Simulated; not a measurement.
# Calculated records

Ba2LuNbO6: unfolded bands. It takes space group Fm-3m (No. 225, cubic). The conventional cell has a = 8.402 Å, b = 8.402 Å, c = 8.402 Å, α = 90.00°, β = 90.00°, γ = 90.00°. Lu has 6 O at 2.18 Å nearest. Ba has 12 O at 2.97 Å nearest. Nearest to Nb lie 6 O at 2.02 Å. Nearest to O lie 1 Nb at 2.02 Å and 1 Lu at 2.18 Å and 4 Ba at 2.97 Å. Farther neighbours and most contacts between anions are not listed. The calculation used DFT, LDA, plane-wave PAW, default files, scalar-relativistic, with cutoff 420 eV, 6×6×6 k-mesh, Fermi-Dirac occupations, smearing width 0.02 eV, photon energies (21.2, 100, 900, 1486.7, 9251.7) eV, gaussian fwhm 0.6 eV, lorentzian fwhm at zero 0.2 eV, lorentzian slope 0.03 eV per eV, sample temperature 300 K, light unpolarised, analyser angle 60 deg from the beam (unpolarised) or the polarisation (linear), emission gaussian fwhm 0.3 eV, DOS k mesh 8×8×8, DOS method tetrahedron, spectral half width 0.2 eV, supercell matrix ([0, 1, 1], [1, 0, 1], [1, 1, 0]), primitive lattice ([4.201163, 0.0, 0.0], [0.0, 4.201163, 0.0], [0.0, 0.0, 4.201163]) Å, paw. The least gap of the main run, on its meshes and path is 2.82 eV, the valence top among the solved points is 0.00 eV, weight 0.74 at (0.00, 0.06, 0.00) of the small cell's zone and the conduction bottom among the solved points is 2.82 eV, weight 0.79 at (0.00, 0.00, 0.00) of the small cell's zone. The weight of the stored levels near the edges (6 eV each way at most) held by levels of under half a state is 17 %, in 11.0 levels a point, the strongest listed peak within 13 eV of the zero, at 1486.7 eV is 1.5 eV binding, mostly Lu 4f and the strongest listed peak within 13 eV of the zero, at 21.2 eV is 1.9 eV binding, mostly O 2p. The Lu 4f centre of the filled part is -1.48 eV (14.0 states an atom). It took 1 run, 10 s in all on 4 threads of AMD EPYC 9R14 (Zen 4), shared host (the runs of this entry). In Ba2LuNbO6, 52 % of the unfolded weight of the stored levels near the edges (6 eV each way at most) lies in levels of weight 0.8 or more, which follow one band of the small cell, and 17 % in levels under 0.5; close or degenerate levels can share a band's weight without a visible splitting, and the cell has a gap of 2.82 eV. At 21.2 eV the valence spectrum has its highest listed peaks within 8.75 eV at 0.6 eV (O 2p), 1.9 eV (O 2p) and 3.0 eV (O 2p). Spin–orbit coupling is left out, which matters for the heavy atoms here. Semilocal Kohn–Sham gaps are too small.

[Hosts, paths, dates, database ids (printed as entryN), source tags and the programs' standing remarks are cut or masked in the printed files.]

[Maps of the electrostatic potential energy from the program leave out the sawtooth potential of an applied field or a dipole correction, so their vacuum need not be flat; work functions include it.]
